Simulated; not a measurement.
# Li9S3N (Pm-3m): I_N, q = 0, part 2 of 2

Wanted: the geometry of I_N at charge 0 in Li9S3N (Pm-3m), and the states that it brings. We take a cell of 104 host atoms with 1 N taken out and 1 I put in.

Plane-wave PAW DFT, PBEsol; relaxation and single points of a defect supercell.

So far: The structure; Relaxing the atoms, PBEsol.

### 2. Relaxing the atoms, PBEsol (continued)

Level of this step: plane-wave PAW DFT, PBEsol; relaxation of all atoms of a defect supercell.

Relaxation path:

| step | energy less that of the first step (eV) | largest force component (eV/Å) |
| --- | --- | --- |
| 1 | 0.0000 | 3.3654 |
| 2 | -5.4412 | 1.4521 |
| 3 | -7.5977 | 0.4015 |
| 4 | -8.1163 | 0.0606 |
| 5 | -8.1240 | 0.0168 |

The atoms that moved most (Å, from the sites as typed, ahead of the random displacement):

| atom | dx | dy | dz | length |
| --- | --- | --- | --- | --- |
| Li93 | 0.284 | 0.285 | 0.283 | 0.492 |
| Li3 | -0.284 | -0.283 | -0.284 | 0.491 |
| Li87 | 0.279 | 0.277 | -0.283 | 0.485 |
| Li60 | 0.284 | -0.280 | -0.275 | 0.484 |
| Li44 | -0.283 | 0.276 | 0.279 | 0.484 |
| Li69 | 0.276 | -0.281 | 0.280 | 0.484 |
| Li19 | -0.279 | -0.278 | 0.281 | 0.483 |
| Li27 | -0.278 | 0.284 | -0.275 | 0.483 |

The largest force component ends at 0.0168 eV/Å, within the tolerance of 0.02 eV/Å. The energy fell by 8.12 eV, counted from the randomly displaced start.

Neighbours of I104 at the end:

| atom | distance (Å) |
| --- | --- |
| Li27 | 2.532 |
| Li87 | 2.533 |
| Li60 | 2.533 |
| Li69 | 2.534 |
| Li19 | 2.535 |
| Li44 | 2.535 |
| Li3 | 2.541 |
| Li93 | 2.542 |

### 3. Levels and charges at this geometry

The relaxed structure is kept and the sampling changed to a 2×2×2 shifted mesh. This run also reports how far each state near the gap is spread, and the spin density at the nuclei.

The sampling is now a 2×2×2 shifted mesh.

The input, q0_M2.point/input.yaml:

```yaml
crystal:
  checkpoint: "../q0_M2.relax.run"
  host: checkpoint
basis:
  ecutwfc: 420
  xc_grid: 2
hamiltonian:
  xc: pbesol
kpoints:
  mp_grid: { grid: [2, 2, 2], shift: [0.5, 0.5, 0.5] }
magnetization:
  spin_polarized: true
  initial_magnetization: 2
  spin_locking: { lock_magnetization: hard }
scf:
  occupations: { method: fermi_dirac, width: 0.01 }
  max_iter: 100
output:
  forces: true
  eigenvalues: true
  charged_corrections:
    epsilon: 4.54
    static_epsilon: 11.18
    defect_position: [0.5, 0.5, 0.5]
  eigenstates: { localisation: true }
  populations: true
  efg: {}
  band_densities: [{ bands: [v1, v1] }, { bands: [c1, c1] }]
  write_density: true
  write_potential: true
  volumetric_format: npy
checkpoint:
  read: "../q0_M2.relax.run"
  write: "../q0_M2.point.run"
  compress: false
  write_wavefunctions: false
  write_every: 100000
```

On the command line:

```bash
dft run input.yaml --threads 4 --pin off --max-ram 7536MiB --backend cpu --events-out ev --progress --plain --runs-dir out
```

Numbers of over 12 decimals in the logs are rounded to 6 here.

What it wrote:

```text
[...]
crystal.checkpoint: the structure is that of <dir>, a `relax` run, at its step 5: its result, under pbesol at a charge of 0 e; 104 atoms read, 0 with a starting moment; crystal.structure_sha256 for this input is
I: output.efg is read without spin–orbit coupling, which moves field gradients at and beside such atoms by some per cent and up to a factor of two; PAW files take it under magnetization.noncollinear and magnetization.spin_orbit
[...]
Crystal: 104 atoms, lattice volume = 1298.402 Å³
Basis set: ecut = 420 eV, 25413 PW (Γ), exchange–correlation on 150×150×150 points (8 copies of the dense FFT grid, shifted against one another)
Bands: 311, of which v1, the nominal top of the filled ones, is band 206 counted from 1 (205 counted from 0)
Symmetry: 1 space group operations
[...]
k-points: 4 of 8 (time reversal used)
[...]
Stability of the state it starts from, as read at its close in the collinear treatment: not read negative (Ritz values of 1 − χ₀K, real part plus size of imaginary part, from 1.0 to 1.3, by its mixing steps under no symmetry); [...]
Starting moments: Σ|m| = 2 μB on 104 of 104 sites; this step starts from the density that it was given
[...]
iter 1 solved again at ethr=2.91e-7 eV; its pass at ethr=3.10e-3 eV (dr2=1.20e-3 eV) is discarded
[...]
SCF iter   7: F=-46042.007072 eV  HF=-46042.007072 eV  |F-HF|=1.11e-9  |Δ(HF+E_count)|=   1.19e-8  Δρ=1.81e-7 (↑1.57e-7 ↓1.81e-7)  dr2=5.66e-10  dr2_m=2.14e-10  M=2.000 μB ∫|m|=2.224 μB  ethr=1.57e-12  ⟨swp⟩=6.5  Hψ=9540  notcnv=0
SCF 1 converged in 7 iterations: F = -46042.007072 eV  dr2 = 5.66e-10
[...]
SCF converged after 7 iterations
[...]
Magnetization: 2.0000 μB (207.0000 up, 205.0000 down)
Absolute magnetization: 2.2254 μB (∫|ρ↑−ρ↓|, with the PAW one-centre terms)
[...]
Per-site moments (μB) at R_I (Å): [(0.00383884, 0.840226), (0.00291595, 0.826338), (0.00693188, 0.972720), [... 101 left out ...]
Free energy (F): -46042.007072 eV
[...]
Internal energy: -46042.006374 eV  (E = F + TS)
E sigma→0 (E₀):  -46042.006723 eV
Entropy (-TS):   -0.000698 eV (-0.007 meV/atom)
Fermi energy:    6.781030 (↑ 6.781084, ↓ 5.389955) eV
[...]
--- Forces (eV/Å), atoms counted from 1 ---
  atom   1  Li    -0.00559191     0.01059768    -0.00897114
  atom   2  Li    -0.01564942    -0.01514375    -0.01470331
  atom   3  Li     0.01858798     0.01671064     0.01406717
  [... 15 atoms left out ...]
  atom  19  Li    -0.00820400    -0.01006276    -0.00581908
  [... 3 atoms left out ...]
  atom  23  S      0.00388275     0.00639214     0.00421826
  [... 3 atoms left out ...]
  atom  27  Li    -0.00941155    -0.00451813    -0.01367807
  [... 16 atoms left out ...]
  atom  44  Li     0.00834413     0.00869769     0.00867918
  [... 15 atoms left out ...]
  atom  60  Li    -0.00726386    -0.00885344    -0.01391996
  [... 8 atoms left out ...]
  atom  69  Li     0.00853091     0.00578697     0.00624795
  [... 17 atoms left out ...]
  atom  87  Li     0.00863805     0.01019487     0.00330082
  [... 5 atoms left out ...]
  atom  93  Li    -0.01802316    -0.01878871    -0.01960661
  [... 10 atoms left out ...]
  atom 104  I     -0.00221654    -0.00108120     0.01145680
  max |Σ_I F_I| component: 4.64e-7 eV/Å
--- PAW observables at the nuclei: V_zz in 10²¹ V/m², potentials from the cell's mean, atoms counted from 1 ---
  [... 4 lines on atoms farther from the defect left out ...]
  atom   3  Li V_zz =    +0.249022   η = 0.0009   by run symmetry: allowed
            electrostatic potential = -165.556097 V   contact ρ = 93.100710 e/Å³   contact ρ_s (e/Å³): all electrons -0.000825, valence -0.000533
  [... 30 lines on atoms farther from the defect left out ...]
  atom  19  Li V_zz =    +0.246285   η = 0.0041   by run symmetry: allowed
[...]
atom  23  S  V_zz =    +2.936963   η = 0.1987   by run symmetry: allowed
[...]
atom  27  Li V_zz =    +0.246496   η = 0.0075   by run symmetry: allowed
[...]
atom  44  Li V_zz =    +0.246528   η = 0.0049   by run symmetry: allowed
[...]
atom  60  Li V_zz =    +0.246784   η = 0.0091   by run symmetry: allowed
[...]
atom  69  Li V_zz =    +0.246588   η = 0.0063   by run symmetry: allowed
[...]
atom  87  Li V_zz =    +0.246886   η = 0.0058   by run symmetry: allowed
[...]
atom  93  Li V_zz =    +0.249213   η = 0.0026   by run symmetry: allowed
[...]
atom 104  I  V_zz =    -0.062534   η = 0.5711   by run symmetry: allowed
[...]
--- Band table (eV; the first three rows and the last of 8) ---
[...]
[... further k-points left out ...]
--- Löwdin populations: 104 sites ---
  site symbol       q [e]    m [muB]
     0     Li      2.3626     0.0079
     1     Li      2.3607     0.0059
     2     Li      2.3653     0.0083
  [... 15 atoms left out ...]
    18     Li      2.3651     0.0083
  [... 3 atoms left out ...]
    22      S      7.0812    -0.0020
  [... 3 atoms left out ...]
    26     Li      2.3651     0.0083
  [... 16 atoms left out ...]
    43     Li      2.3651     0.0083
  [... 15 atoms left out ...]
    59     Li      2.3651     0.0083
  [... 8 atoms left out ...]
    68     Li      2.3651     0.0083
  [... 17 atoms left out ...]
    86     Li      2.3651     0.0083
  [... 5 atoms left out ...]
    92     Li      2.3653     0.0083
  [... 10 atoms left out ...]
   103      I     17.3926    -0.0065
  spilling = 0.018897 (of n_electrons = 412.000000)
--- Band densities, each state counted as filled ---
  window                                       electrons  max residual (eV)  cut levels
  bands: [v1, v1]                    1.000000 + 1.000000             1.2e-4           4
  bands: [c1, c1]                    1.000000 + 1.000000             2.8e-4           8
```

It took 4.1 min on 4 threads of Intel Xeon Platinum 8223CL at 3.00GHz (Skylake/Cascade Lake), shared host; peak memory 5.3 GiB.

The column dr2 measures how far the density is from self-consistency, as an energy; F and HF (Harris–Foulkes) agree once it is small.

Under PBEsol at a 2×2×2 shifted mesh the largest force component on this structure is 0.02 eV/Å.

From eigenstates.tsv, first k-point; energies on the run's zero. The participation number counts the atoms that a state is spread over, of 104; bands count from 0.

| spin | band | energy (eV) | occupation | participation | largest share on | share |
| --- | --- | --- | --- | --- | --- | --- |
| down | 199 | 3.743 | 1.00 | 17.7 | N52 | 0.12 |
| down | 200 | 3.799 | 1.00 | 18.3 | N39 | 0.11 |
| down | 201 | 3.811 | 1.00 | 13.3 | N39 | 0.16 |
| down | 202 | 3.812 | 1.00 | 13.2 | N65 | 0.18 |
| down | 203 | 3.894 | 1.00 | 17.0 | N91 | 0.15 |
| down | 204 | 3.894 | 1.00 | 16.6 | N78 | 0.16 |
| down | 205 | 6.879 | 0.00 | 43.4 | Li33 | 0.04 |
| down | 206 | 6.939 | 0.00 | 88.1 | I104 | 0.02 |
| down | 207 | 6.939 | 0.00 | 88.1 | I104 | 0.02 |
| down | 208 | 7.626 | 0.00 | 45.0 | Li98 | 0.07 |
| down | 209 | 7.719 | 0.00 | 75.4 | Li59 | 0.04 |
| up | 201 | 3.807 | 1.00 | 13.4 | N39 | 0.16 |
| up | 202 | 3.808 | 1.00 | 13.3 | N65 | 0.18 |
| up | 203 | 3.890 | 1.00 | 17.3 | N91 | 0.14 |
| up | 204 | 3.890 | 1.00 | 17.0 | N78 | 0.15 |
| up | 205 | 6.721 | 1.00 | 85.2 | I104 | 0.03 |
| up | 206 | 6.721 | 1.00 | 85.3 | I104 | 0.03 |
| up | 207 | 6.834 | 0.01 | 45.5 | Li33 | 0.04 |
| up | 208 | 7.587 | 0.00 | 93.2 | I104 | 0.02 |
| up | 209 | 7.588 | 0.00 | 93.4 | I104 | 0.02 |
| up | 210 | 7.591 | 0.00 | 58.4 | Li98 | 0.05 |
| up | 211 | 7.758 | 0.00 | 91.9 | Li98 | 0.02 |

Under PBEsol at the first k-point of a 2×2×2 shifted mesh, the highest filled state is spin up, spread over 85 of 104 atoms, and the lowest empty one, 0.11 eV above it, is spin up, spread over 45 of 104 atoms.

Valence electrons by atom (Löwdin), nearest atoms first, with the excess over far atoms of the same element, which can also hold differences between inequivalent host sites (the log counts sites from 0):

| atom | distance from the centre (Å) | electrons | excess |
| --- | --- | --- | --- |
| I104 | 0.00 | 17.393 | - |
| Li19 | 2.53 | 2.365 | 0.005 |
| Li69 | 2.53 | 2.365 | 0.005 |
| Li44 | 2.53 | 2.365 | 0.005 |
| Li27 | 2.53 | 2.365 | 0.005 |
| Li60 | 2.53 | 2.365 | 0.005 |
| Li87 | 2.54 | 2.365 | 0.005 |
| Li3 | 2.54 | 2.365 | 0.005 |

The atoms' spheres hold 0.24 of the 2 μB, none over 0.02 μB.

Isotropic hyperfine couplings from the contact spin densities (Fermi contact term with core polarisation, no dipolar part), the largest:

| atom | isotope | distance from the centre (Å) | contact spin density (e/Å³) | A (MHz) |
| --- | --- | --- | --- | --- |
| I104 | 127I | 0.00 | -0.526 | -35.1 |
| S63 | 33S | 3.92 | 0.477 | 12.1 |
| S76 | 33S | 3.92 | 0.476 | 12.1 |
| S89 | 33S | 3.92 | 0.476 | 12.1 |
| S102 | 33S | 3.92 | 0.475 | 12.1 |
| S38 | 33S | 3.92 | 0.475 | 12.1 |
| S103 | 33S | 3.92 | 0.474 | 12.1 |
| S75 | 33S | 3.92 | 0.474 | 12.1 |
| S90 | 33S | 3.92 | 0.474 | 12.1 |
| S51 | 33S | 3.92 | 0.474 | 12.1 |

Spin density in the ac plane at fractional y = 0.500, through the centre, with atoms of S and N and I within 0.45 Å of it.

Values in units of 1e-2 e/Å³, 13 rows by 16 columns, each cell a mean:
```
-0.4  0.0  0.3  0.5  0.5  0.4  0.1 -0.4 -0.6  0.0  0.3  0.5  0.5  0.4  0.1 -0.3
 0.2  0.2  0.2  0.3  0.3  0.2  0.2  0.3  0.3  0.2  0.1  0.3  0.3  0.2  0.2  0.2
 0.5  0.4  0.1  0.0  0.1  0.0  0.4  0.7  0.8  0.5  0.1  0.0  0.0  0.0  0.3  0.5
 0.6  0.4  0.2  0.0  0.1  0.1  0.5  0.9  1.0  0.7  0.2  0.1  0.1  0.1  0.4  0.5
 0.3  0.2  0.1  0.2  0.2  0.2  0.4  0.8  0.9  0.5  0.2  0.2  0.2  0.1  0.2  0.3
-0.3  0.0  0.4  0.6  0.8  0.7  0.3  0.1  0.1  0.2  0.6  0.8  0.7  0.5  0.1 -0.2
-1.0  0.0  0.5  0.8  1.0  1.0  0.6  0.1  0.2  0.3  1.0  1.0  0.9  0.6  0.1 -0.7
 0.0  0.1  0.3  0.5  0.7  0.6  0.3  0.2  0.3  0.2  0.5  0.7  0.6  0.4  0.1  0.0
 0.4  0.3  0.1  0.1  0.1  0.1  0.4  0.9  1.0  0.6  0.2  0.1  0.1  0.1  0.2  0.4
 0.6  0.4  0.2  0.1  0.1  0.1  0.5  0.9  1.0  0.7  0.2  0.1  0.1  0.1  0.4  0.5
 0.5  0.4  0.1  0.0  0.1  0.0  0.4  0.6  0.7  0.5  0.1  0.0  0.1  0.0  0.3  0.4
 0.1  0.1  0.2  0.3  0.4  0.2  0.1  0.2  0.2  0.1  0.2  0.3  0.4  0.2  0.1  0.1
-0.6  0.0  0.3  0.5  0.6  0.4  0.1 -0.6 -0.8  0.0  0.3  0.5  0.5  0.4  0.1 -0.4
```
Columns run along a (10.9 Å), rows up along c (10.9 Å). Atoms in or near the plane, at fractional coordinates: S at (0.25, 0.25), N at (0.00, 0.00), S at (0.25, 0.75), N at (0.00, 0.50), S at (0.75, 0.25), N at (0.50, 0.00), S at (0.75, 0.75), I at (0.50, 0.50).

Electrostatic potential energy in the ac plane at fractional y = 0.500, through the centre, with atoms of S and N and I within 0.45 Å of it. With pseudopotentials it is smooth inside the atoms' cores, unlike the true potential.

Values in eV, 13 rows by 16 columns, each cell a mean:
```
-14   6   7   8   8   7   7  -7 -14   6   7   8   8   7   7  -7
  8   6   5   6   6   6   5   8   8   6   5   6   6   6   5   8
  8   7   3 -20 -23   1   7   8   8   7   5 -18 -24  -2   7   8
  8   8   2 -24 -26  -1   8   8   8   8   4 -22 -27  -5   7   8
  8   6   6   4   4   6   6   5   5   6   6   5   4   6   6   7
 -3   7   7   8   8   7   1 -10 -10  -3   6   8   8   7   7   1
-29   5   8   8   8   7  -5  -4   3 -11   5   8   8   8   8 -20
  4   6   6   8   8   7   3  -8  -9   0   6   8   8   6   6   5
  8   6   5  -1  -2   5   6   6   6   6   6   1  -3   5   6   8
  8   8   1 -28 -29  -3   8   8   8   8   4 -26 -29  -7   8   8
  8   7   4 -13 -15   3   7   8   8   7   5 -10 -17   1   7   8
  8   6   6   7   7   6   5   8   8   6   6   7   7   6   5   7
-23   5   8   8   8   8   8 -14 -23   6   8   8   8   8   8 -14
```
Columns run along a (10.9 Å; values clipped at the 3rd and 97th percentile), rows up along c (10.9 Å). Atoms in or near the plane, at fractional coordinates: S at (0.25, 0.25), N at (0.00, 0.00), S at (0.25, 0.75), N at (0.00, 0.50), S at (0.75, 0.25), N at (0.50, 0.00), S at (0.75, 0.75), I at (0.50, 0.50).

Valence density in the ac plane at fractional y = 0.500, through the centre, with atoms of S and N and I within 0.45 Å of it. It is the smooth field of the valence electrons, not physical close to the nuclei.

Values in e/Å³, 13 rows by 16 columns, each cell a mean:
```
 2  0  0  0  0  0  0  1  2  0  0  0  0  0  0  1
 0  0  0  0  0  0  0  0  0  0  0  0  0  0  0  0
 0  0  0  1  1  0  0  0  0  0  0  1  1  1  0  0
 0  0  0  1  1  1  0  0  0  0  0  1  1  1  0  0
 0  0  0  0  0  0  0  0  0  0  0  0  0  0  0  0
 1  0  0  0  0  0  0  2  3  0  0  0  0  0  0  1
 3  1  0  0  0  0  1  7 11  1  0  0  0  0  0  2
 1  0  0  0  0  0  0  1  1  0  0  0  0  0  0  0
 0  0  0  0  1  0  0  0  0  0  0  0  1  0  0  0
 0  0  0  1  1  1  0  0  0  0  0  1  1  1  0  0
 0  0  0  1  1  0  0  0  0  0  0  1  1  0  0  0
 0  0  0  0  0  0  0  0  0  0  0  0  0  0  0  0
 2  1  0  0  0  0  0  2  2  0  0  0  0  0  0  2
```
Columns run along a (10.9 Å), rows up along c (10.9 Å). Atoms in or near the plane, at fractional coordinates: S at (0.25, 0.25), N at (0.00, 0.00), S at (0.25, 0.75), N at (0.00, 0.50), S at (0.75, 0.25), N at (0.50, 0.00), S at (0.75, 0.75), I at (0.50, 0.50).

From the caveats of place-levels on the PBEsol run of this state at a 2×2×2 shifted mesh, each cut to its opening words:

- charge 0 (2 μB): a band-filling correction moves a carrier to the host's band edge, which changes its energy by -0.187 eV
- charge 0 (2 μB): its displacements don't fall off away from the defect: farther atoms stand 0.049 Å off the host's places

### 4. Outcome

```yaml
charge: 0
total_moment: 2.00 μB, locked in the input
energy_gained_in_the_first_finished_relaxation_of_this_state_as_set_up: 8.12 eV, from the randomly displaced start
largest_displacement_from_the_ideal_sites: 0.49 Å
neighbours_of_i104: Li 2.53, Li 2.53, Li 2.53, Li 2.53, Li 2.53, Li 2.54, Li 2.54, Li 2.54 Å
move_of_i104_off_its_site: 0.00 Å
highest_filled_state_at_the_first_k_point: spin up, spread over 85 of 104 atoms
lowest_empty_state_at_the_first_k_point: 0.11 eV above it, spin up, spread over 45 of 104 atoms
```

In words: At charge 0 the cell relaxes by 8.12 eV from its start (a figure that depends in part on that start) in its first finished relaxation; after the last one (PBEsol) atoms stand up to 0.49 Å from the ideal sites; at the first k-point the highest filled state is spread over 85 of 104 atoms and the lowest empty one lies 0.11 eV above it. place-levels (PBEsol) holds charge 0 at 2 μB (lowest) and 0 μB (0.03 eV over the lowest), and puts (+1/0) at 2.45 eV (with band filling) above the valence top, with a gap of 2.37 eV. The energy fell by 8.124 eV from the randomly displaced start; against the sites as typed, Li93 ends farthest off, by 0.49 Å. Under PBEsol at a 2×2×2 shifted mesh, the place-levels run that reads this state adds a band-filling term of -0.19 eV, which it does where it finds carriers beyond a band edge of the host. Under PBEsol the spin or a carrier reads as spread out; as far as it is, those hyperfine couplings shrink as the cell grows and aren't those of a centre alone. Limits: PBEsol makes the gap too small and tends to spread out bound carriers; spin–orbit coupling, which can matter with heavy atoms, is left out.

[Logs are printed without paths, hosts, clocks, repeated set-up lines and the standing remarks that a program may print on its own settings, such as how far it seeks lower states.]

[Hosts, paths, dates, database ids (printed as entryN), source tags and the programs' standing remarks are cut or masked in the printed files.]

[A defect's name tells the site on which it was built; relaxed atoms can leave that site.]

[For some hosts the program warned that the k-mesh of the response run may be too coarse for force constants and the static dielectric constant; such warnings are not shown here.]
